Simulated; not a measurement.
# Charge state +2 of Si_Zn in ZnO (P6_3mc), part 2 of 2

Aim: the structure, spin and electronic states of Si_Zn in ZnO (P6_3mc) with charge +2. The model is a cell of 72 host atoms with 1 Zn taken out and 1 Si put in.

Plane-wave PAW DFT, PBE; relaxation and single points of a defect supercell at fixed charge in a uniform background.

So far: The starting structure; Relaxation, PBE.

## 3. Single point on the relaxed structure

Level of this step: plane-wave PAW DFT, PBE; single point of a charged defect supercell on the structure relaxed with PBE; PAW set soft_1.

Defect states can disperse in a cell of this size, so the energy is taken again at a 2×2×2 shifted mesh, on the relaxed structure. This run also reports how far each state near the gap is spread, and the spin density at the nuclei.

The sampling is now a 2×2×2 shifted mesh.

Contents of qp2_M2.point/input.yaml:

```yaml
crystal:
  checkpoint: "../qp2_M2.relax_smeared.run"
  host: checkpoint
total_charge: 2
basis:
  ecutwfc: 420
  xc_grid: 2
hamiltonian:
  xc: pbe
  pseudopotentials: { kind: paw, paw: { folder: soft_1 } }
kpoints:
  mp_grid: { grid: [2, 2, 2], shift: [0.5, 0.5, 0.5] }
magnetization:
  spin_polarized: true
  initial_magnetization: 2
  spin_locking: { lock_magnetization: hard }
scf:
  occupations: { method: fermi_dirac, width: 0.01 }
  max_iter: 60
output:
  forces: true
  eigenvalues: true
  charged_corrections:
    epsilon: [5.21, 5.21, 5.27]
    static_epsilon: [10.46, 10.46, 11.47]
    defect_position: [0.444444, 0.555556, 0.000729]
  eigenstates: { localisation: true }
  populations: true
  efg: {}
  band_densities: [{ bands: [v1, v1] }, { bands: [c1, c1] }]
  write_density: true
  write_potential: true
  volumetric_format: npy
  elf: true
checkpoint:
  read: "../qp2_M2.relax_smeared.run"
  write: "../qp2_M2.point.run"
  compress: false
  write_wavefunctions: false
  write_every: 100000
```

Command:

```sh
$ dft run input.yaml --threads 4 --pin off --max-ram 7536MiB --backend cpu --events-out ev --progress --plain --runs-dir out
```

Numbers of over 12 decimals in the logs are rounded to 6 here.

Output:

```text
[...]
Warning: the atoms were moved onto the symmetric positions of the space group found under crystal.symmetry.tolerance 1.0e-5 (fractional; [...]
Warning: crystal.symmetry: narrowed to the stabiliser of the k-point mesh — unitary ops 6 → 2; [...]
Warning: checkpoint.read: the run can stay near the saved state's solution: 13 site(s) moved relative to the saved geometry (max |Δs| = 4.963e-6 fractional); [...]
crystal.checkpoint: the structure is that of <dir>, a `relax` run, at its step 9: its result, under pbe at a charge of 2 e; 72 atoms read, 0 with a starting moment; crystal.structure_sha256 for this input is
[...]
Crystal: 72 atoms, lattice volume = 887.815 Å³
Basis set: ecut = 420 eV, 17399 PW (Γ), exchange–correlation on 144×144×144 points (8 copies of the dense FFT grid, shifted against one another)
Bands: 392, of which v1, the nominal top of the filled ones, is band 319 counted from 1 (318 counted from 0)
Symmetry: 2 space group operations
k-points: 3 of 8 (time reversal used)
[...]
Starting moments: Σ|m| = 2 μB on 72 of 72 sites; this step starts from the density that it was given
[...]
SCF iter   1: F=—  HF=-137260.236986 eV  |F-HF|=—  |Δ(HF+E_count)|=         —  Δρ=1.63e-3 (↑1.02e-3 ↓1.63e-3)  dr2=5.60e-2  dr2_m=2.40e-3  M=2.000 μB ∫|m|=2.000 μB  β_m=0.30  ethr=1.01e-5  ⟨swp⟩=4.3  Hψ=14624  notcnv=0
[...]
spin=Collinear: Kerker preconditioning applied to the charge; magnetization (m = ρ↑ − ρ↓) channel mixes plain (no charge-response kernel on spin).
SCF iter   2: F=—  HF=-137260.227847 eV  |F-HF|=—  |Δ(HF+E_count)|=   9.14e-3  Δρ=9.01e-4 (↑5.46e-4 ↓9.01e-4)  dr2=1.63e-2  dr2_m=1.37e-3  M=2.000 μB ∫|m|=2.000 μB  β_m=0.45  ethr=8.77e-6  ⟨swp⟩=2.8  Hψ=3394  notcnv=0  defer=1
[...]
SCF iter  13: F=-137260.226488 eV  HF=-137260.226488 eV  |F-HF|=3.78e-9  |Δ(HF+E_count)|=   1.30e-8  Δρ=6.21e-7 (↑4.91e-7 ↓6.21e-7)  dr2=1.14e-8  dr2_m=1.67e-10  M=2.000 μB ∫|m|=2.001 μB  ethr=1.57e-11  ⟨swp⟩=7.0  Hψ=13647  notcnv=0
SCF 1 converged in 13 iterations: F = -137260.226488 eV  dr2 = 1.14e-8
[...]
SCF converged after 13 iterations
Stability checked in part: among states of this total moment the steps that led to this state did not find it unstable. No probe was made; neither looks for a lower state of another moment (fixed_total_moment; see scf.lower_state_search)
Magnetization: 2.0000 μB (320.0000 up, 318.0000 down)
Absolute magnetization: 2.0027 μB (∫|ρ↑−ρ↓|, with the PAW one-centre terms)
[...]
Per-site moments (μB) at R_I (Å): [(0.00975267, 0.824167), (0.00533654, 0.813589), (0.023592, 0.814040), [... 69 left out ...]
Free energy (F): -137260.226488 eV
[...]
Internal energy: -137260.219874 eV  (E = F + TS)
E sigma→0 (E₀):  -137260.223181 eV
Entropy (-TS):   -0.006614 eV (-0.092 meV/atom)
Fermi energy:    7.562063 (↑ 9.031012, ↓ 6.449776) eV
[...]
--- Forces (eV/Å), atoms counted from 1 ---
  atom   1  Zn    -0.00002246     0.00893031    -0.00677892
  atom   2  Zn    -0.00986715     0.01520982    -0.01781407
  [... 6 atoms left out ...]
  atom   9  Zn     0.01828400     0.00344201    -0.01114629
  [... 3 atoms left out ...]
  atom  13  Zn     0.00252266    -0.00242633    -0.00528688
  [... 2 atoms left out ...]
  atom  16  O     -0.05262174    -0.02830411    -0.02489568
  [... 16 atoms left out ...]
  atom  33  Zn    -0.01233603     0.00712221    -0.01194402
  atom  34  Si    -0.00440267     0.00254189     0.00884475
  atom  35  O     -0.00140667     0.00081214     0.11500065
  [... 4 atoms left out ...]
  atom  40  O      0.05976703    -0.03450651    -0.02544071
  atom  41  Zn     0.00616113    -0.01755541    -0.01114629
  [... 3 atoms left out ...]
  atom  45  Zn     0.00336260    -0.00097152    -0.00528688
  [... 2 atoms left out ...]
  atom  48  O     -0.00179879     0.05972382    -0.02489568
  [... 24 atoms left out ...]
  max |Σ_I F_I| component: 2.35e-4 eV/Å
--- PAW observables at the nuclei: V_zz in 10²¹ V/m², potentials from the cell's mean, atoms counted from 1 ---
  [... 16 lines on atoms farther from the defect left out ...]
  atom   9  Zn V_zz =    +5.857542   η = 0.1738   by run symmetry: allowed
            electrostatic potential = -3944.147340 V   contact ρ = 170019.866139 e/Å³   contact ρ_s (e/Å³): all electrons +0.674389, valence +0.686811
  [... 6 lines on atoms farther from the defect left out ...]
  atom  13  Zn V_zz =    +5.939813   η = 0.0117   by run symmetry: allowed
[...]
atom  16  O  V_zz =    +4.767833   η = 0.0269   by run symmetry: allowed
[...]
atom  33  Zn V_zz =    +5.808867   η = 0.1781   by run symmetry: allowed
[...]
atom  34  Si V_zz =    +0.078553   η = 0.0553   by run symmetry: allowed
[...]
atom  35  O  V_zz =    +4.754496   η = 0.0120   by run symmetry: allowed
[...]
atom  40  O  V_zz =    +4.829934   η = 0.0104   by run symmetry: allowed
[...]
atom  41  Zn V_zz =    +5.857542   η = 0.1738   by run symmetry: allowed
[...]
atom  45  Zn V_zz =    +5.939813   η = 0.0117   by run symmetry: allowed
[...]
atom  48  O  V_zz =    +4.767833   η = 0.0269   by run symmetry: allowed
[...]
F Makov-Payne    = n/a  (the rows are of the electrons' constant alone; dft place-levels tells what screens the charge)
[...]
--- Band table (eV; the first three rows and the last of 6) ---
[...]
[... further k-points left out ...]
--- Löwdin populations: 72 sites ---
  site symbol       q [e]    m [muB]
     0     Zn     10.5626     0.0183
     1     Zn     10.5746     0.0210
  [... 6 atoms left out ...]
     8     Zn     10.5653     0.0191
  [... 3 atoms left out ...]
    12     Zn     10.5650     0.0204
  [... 2 atoms left out ...]
    15      O      6.9961     0.0098
  [... 16 atoms left out ...]
    32     Zn     10.5651     0.0195
    33     Si      2.4890     0.0086
    34      O      7.0010     0.0105
  [... 4 atoms left out ...]
    39      O      6.9961     0.0103
    40     Zn     10.5653     0.0191
  [... 3 atoms left out ...]
    44     Zn     10.5650     0.0204
  [... 2 atoms left out ...]
    47      O      6.9961     0.0098
  [... 24 atoms left out ...]
  spilling = 0.009120 (of n_electrons = 638.000000)
--- Band densities, each state counted as filled ---
  window                                       electrons  max residual (eV)  cut levels
  bands: [v1, v1]                    1.000000 + 1.000000             5.5e-5           0
  bands: [c1, c1]                    1.000000 + 1.000000             1.5e-4           0
```

The job ended after 7.5 min (4 threads of Arm Neoverse N1, shared host; peak memory 5.3 GiB).

Under PBE at a 2×2×2 shifted mesh the largest force component on this structure is 0.12 eV/Å, so it isn't at rest in these settings.

From eigenstates.tsv, first k-point; energies on the run's zero. The participation number counts the atoms that a state is spread over, of 72; bands count from 0.

| spin | band | energy (eV) | occupation | participation | largest share on | share |
| --- | --- | --- | --- | --- | --- | --- |
| down | 313 | 6.164 | 1.00 | 45.5 | O7 | 0.05 |
| down | 314 | 6.215 | 1.00 | 46.6 | O44 | 0.04 |
| down | 315 | 6.241 | 1.00 | 42.2 | O51 | 0.04 |
| down | 316 | 6.258 | 1.00 | 46.8 | O36 | 0.05 |
| down | 317 | 6.365 | 1.00 | 50.4 | O23 | 0.03 |
| down | 318 | 6.445 | 0.62 | 46.3 | O52 | 0.04 |
| down | 319 | 8.728 | 0.00 | 70.3 | O56 | 0.02 |
| down | 320 | 9.525 | 0.00 | 58.3 | Zn10 | 0.03 |
| down | 321 | 9.567 | 0.00 | 59.2 | Zn26 | 0.03 |
| down | 322 | 9.824 | 0.00 | 69.2 | Zn13 | 0.02 |
| down | 323 | 10.391 | 0.00 | 55.1 | Zn9 | 0.03 |
| up | 314 | 6.161 | 1.00 | 48.2 | O44 | 0.04 |
| up | 315 | 6.198 | 1.00 | 44.7 | O51 | 0.04 |
| up | 316 | 6.209 | 1.00 | 50.4 | O36 | 0.04 |
| up | 317 | 6.323 | 1.00 | 50.6 | O23 | 0.03 |
| up | 318 | 6.391 | 1.00 | 48.3 | O52 | 0.04 |
| up | 319 | 8.674 | 1.00 | 70.3 | O56 | 0.02 |
| up | 320 | 9.472 | 0.00 | 58.4 | Zn10 | 0.03 |
| up | 321 | 9.516 | 0.00 | 59.3 | Zn33 | 0.03 |
| up | 322 | 9.774 | 0.00 | 69.2 | Zn13 | 0.02 |
| up | 323 | 10.340 | 0.00 | 55.1 | Zn9 | 0.03 |
| up | 324 | 10.397 | 0.00 | 56.2 | O31 | 0.03 |

Löwdin populations of the atoms near the centre, and their excess over far atoms of the same element, which can also hold differences between inequivalent host sites (the log counts sites from 0):

| atom | distance from the centre (Å) | electrons | excess |
| --- | --- | --- | --- |
| Si34 | 0.00 | 2.489 | - |
| O16 | 1.68 | 6.996 | -0.249 |
| O48 | 1.68 | 6.996 | -0.249 |
| O35 | 1.68 | 7.001 | -0.244 |
| O40 | 1.69 | 6.996 | -0.248 |
| Zn9 | 3.27 | 10.565 | 0.004 |
| Zn41 | 3.27 | 10.565 | 0.004 |
| Zn33 | 3.28 | 10.565 | 0.003 |

The largest moments in the atoms' spheres: O4 0.05, O68 0.05, O20 0.05, O55 0.05, O28 0.04, O60 0.04 μB.

Contact couplings A = (2/3) μ0 ge μB gN μN ρs / (2S h), for each element's most abundant magnetic isotope:

| atom | isotope | distance from the centre (Å) | contact spin density (e/Å³) | A (MHz) |
| --- | --- | --- | --- | --- |
| O56 | 17O | 5.05 | 0.483 | -21.7 |
| O32 | 17O | 5.05 | 0.475 | -21.3 |
| O64 | 17O | 5.05 | 0.475 | -21.3 |
| O40 | 17O | 1.69 | 0.435 | -19.5 |
| O16 | 17O | 1.68 | 0.416 | -18.7 |
| O48 | 17O | 1.68 | 0.416 | -18.7 |
| O8 | 17O | 3.84 | 0.395 | -17.8 |
| O72 | 17O | 3.84 | 0.395 | -17.8 |
| O36 | 17O | 4.98 | 0.394 | -17.7 |
| O24 | 17O | 3.84 | 0.393 | -17.7 |

Spin density in the ac plane at fractional y = 0.556, through the centre, with atoms of Zn and O and Si within 0.45 Å of it.

Values in units of 1e-2 e/Å³, 13 rows by 16 columns, each cell a mean:
```
0.1 0.3 0.2 0.1 0.0 0.0 0.1 0.1 0.1 0.1 0.0 0.1 0.3 0.2 0.1 0.1
0.1 0.2 0.2 0.1 0.0 0.0 0.1 0.1 0.1 0.0 0.1 0.1 0.2 0.1 0.1 0.1
0.1 0.1 0.1 0.1 0.2 0.1 0.0 0.0 0.1 0.2 0.2 0.1 0.1 0.1 0.1 0.2
0.2 2.3 2.2 0.1 0.1 0.1 1.0 2.0 0.3 0.1 0.1 0.6 2.9 1.0 0.1 0.1
0.1 1.1 1.2 0.1 0.1 0.1 0.7 1.3 0.2 0.1 0.1 0.4 1.5 0.5 0.1 0.1
0.1 0.2 0.2 0.1 0.1 0.1 0.1 0.1 0.1 0.1 0.1 0.1 0.3 0.2 0.1 0.1
0.1 1.8 1.6 0.1 0.1 0.1 0.6 1.9 0.2 0.1 0.1 0.3 2.6 0.6 0.1 0.1
0.1 0.1 0.1 0.1 0.2 0.1 0.1 0.1 0.1 0.1 0.2 0.0 0.1 0.1 0.1 0.2
0.1 0.1 0.1 0.1 0.1 0.1 0.1 0.1 0.1 0.1 0.1 0.1 0.1 0.1 0.1 0.1
0.1 0.3 0.3 0.1 0.2 0.2 0.1 0.0 0.1 0.2 0.2 0.1 0.4 0.2 0.1 0.2
0.1 2.2 2.0 0.1 0.1 0.0 0.5 1.2 0.1 0.1 0.1 0.5 3.0 0.9 0.1 0.1
0.1 0.2 0.2 0.1 0.1 0.1 0.2 0.4 0.1 0.1 0.1 0.1 0.2 0.1 0.1 0.1
0.1 0.4 0.3 0.1 0.1 0.1 0.1 0.1 0.1 0.1 0.1 0.2 0.5 0.2 0.1 0.1
```
Columns run along a (9.8 Å), rows up along c (10.6 Å). Atoms in or near the plane, at fractional coordinates: Zn at (0.11, 0.00), O at (0.11, 0.19), Zn at (0.11, 0.50), O at (0.11, 0.69), Si at (0.44, 0.00), O at (0.44, 0.16), Zn at (0.44, 0.50), O at (0.44, 0.69), Zn at (0.78, 0.00), O at (0.78, 0.19), Zn at (0.78, 0.50), O at (0.78, 0.69).

Electrostatic potential energy in the ac plane at fractional y = 0.556, through the centre, with atoms of Zn and O and Si within 0.45 Å of it. With pseudopotentials it is smooth inside the atoms' cores, unlike the true potential.

Values in eV, 13 rows by 16 columns, each cell a mean:
```
  0 -30 -25   4   8   3 -16 -20  -7   6   9  -7 -32 -18   7  10
 10   9   9  10  10  10   8   6   9  10  10  10   8   9  11  11
  9  10  10   8   5   8  10  10   9   6   7  10  10  10   7   6
  6 -21 -19   5   2   6 -10 -24   2   3   5  -2 -27  -7   6   4
  9 -12 -11   9  10  10  -6 -19   5  10  10   3 -17  -1  10  10
  4 -18 -16   6  11   8  -9 -18   1  10  10  -3 -21  -8   9  11
 -5 -45 -42  -2  10   4 -36 -48 -16   9   8 -21 -48 -31   6  10
  8  -5  -3   8  10   9  -2  -9   5  10  10   4  -7   1  10  11
 10  11  11  10   9  10  10  10  10   9   9  10  11  11  10   9
  8   0   1   7   3   7   9   9   9   4   5   7  -3   5   5   2
  6 -29 -26   7   8   9 -14 -29   1   8   8  -5 -34 -12   9   8
  9  -2   0  10  11   9  -8 -20   3  10  10   7  -5   4  10  11
 -6 -42 -37   1   9   3 -21 -18 -12   8   9 -15 -44 -30   5  10
```
Columns run along a (9.8 Å; values clipped at the 3rd and 97th percentile), rows up along c (10.6 Å). Atoms in or near the plane, at fractional coordinates: Zn at (0.11, 0.00), O at (0.11, 0.19), Zn at (0.11, 0.50), O at (0.11, 0.69), Si at (0.44, 0.00), O at (0.44, 0.16), Zn at (0.44, 0.50), O at (0.44, 0.69), Zn at (0.78, 0.00), O at (0.78, 0.19), Zn at (0.78, 0.50), O at (0.78, 0.69).

ELF in the ac plane at fractional y = 0.556, through the centre, with atoms of Zn and O and Si within 0.45 Å of it. It is the smooth field of the valence electrons, not physical close to the nuclei.

Ten even steps from '0' (0.00) to '9' (0.82), each cell a mean:
```
1100012688732268884110001355
2111113687642257885111112466
2111102455321124553101111344
0000000111000001111000000111
1123211111112211111123321111
1588852111378852111378873111
3897983112798894111598796211
4986884113896795112797697211
3799963002699984101589985100
1223321001233321000123321000
1100111001110011101110011111
1100011221100001221100001232
2100012552100012453100001365
2111113664111112565211112466
2111112443111112443111111344
1000001111000001111000000111
1123211111000001111112221111
1588741111134421111268863111
3897973111589972111598896211
5985884113896895112796697211
3799973003896795101589985100
1233321001599973000133331000
1100111112346532211110011111
1000011356523236652100001122
```
Columns run along a (9.8 Å), rows up along c (10.6 Å). Atoms in or near the plane, at fractional coordinates: Zn at (0.11, 0.00), O at (0.11, 0.19), Zn at (0.11, 0.50), O at (0.11, 0.69), Si at (0.44, 0.00), O at (0.44, 0.16), Zn at (0.44, 0.50), O at (0.44, 0.69), Zn at (0.78, 0.00), O at (0.78, 0.19), Zn at (0.78, 0.50), O at (0.78, 0.69).

From the caveats of place-levels on the PBE run of this state at a 2×2×2 shifted mesh, each cut to its opening words:

- charge +2 (2 μB): it parts from the run at its places by a charge that spreads by about 3.3 Å along one vector (1.5 Å or more is wide), by its potential at epsilon [5.21, 5.21, [...]
- charge +2 (2 μB): its moments are held at its close (magnetization.spin_locking), by a field of 1.112 eV a Bohr magneton, and its energy and levels are of the state that this [...]

## 4. Summary of results

* charge: +2
* total moment: 2.00 μB, locked in the input
* energy over the lowest state of this charge, uncorrected: 1.89 eV
* energy gained in the first finished relaxation of this state as set up: 3.95 eV, from the randomly displaced start
* largest displacement from the ideal sites: 0.32 Å
* neighbours of Si34: O 1.68, O 1.68, O 1.68, O 1.68, Zn 3.27, Zn 3.27, Zn 3.27, Zn 3.28, Zn 3.28, Zn 3.28, O 3.32, Zn 3.32, Zn 3.32, Zn 3.32 Å
* move of Si34 off its site: 0.00 Å
* states at the filling edge: filled in part
* largest moment in an atom's sphere: 0.05 μB on O4; 5 others come within a tenth of that

**Reading.** At charge +2 the cell relaxes by 3.95 eV from its start (a figure that depends in part on that start) in its first finished relaxation; after the last one (PBE) atoms stand up to 0.32 Å from the ideal sites. place-levels (PBE) holds charge +2 at 0 μB (lowest) and 2 μB (1.72 eV over the lowest). Another run of this charge, with another spin or start, lies 1.89 eV lower under PBE at a 2×2×2 shifted mesh, so this is not the ground state. The energy fell by 3.948 eV from the randomly displaced start; against the sites as typed, O35 ends farthest off, by 0.32 Å, once the mean shift is taken out. Under PBE at a 2×2×2 shifted mesh, some levels at the filling edge are filled in part, under a smearing of 0.01 eV. Under PBE the spin or a carrier reads as spread out; as far as it is, those hyperfine couplings shrink as the cell grows and aren't those of a centre alone. What this leaves open: PBE makes the gap too small and tends to spread out bound carriers; force components of up to 0.12 eV/Å remain in a run at the final settings.

[Logs are printed without paths, hosts, clocks, repeated set-up lines and the standing remarks that a program may print on its own settings, such as how far it seeks lower states.]

[Hosts, paths, dates, database ids (printed as entryN), source tags and the programs' standing remarks are cut or masked in the printed files.]

[A defect's name tells the site on which it was built; relaxed atoms can leave that site.]

[For some hosts the program warned that the k-mesh of the response run may be too coarse for force constants and the static dielectric constant; such warnings are not shown here.]
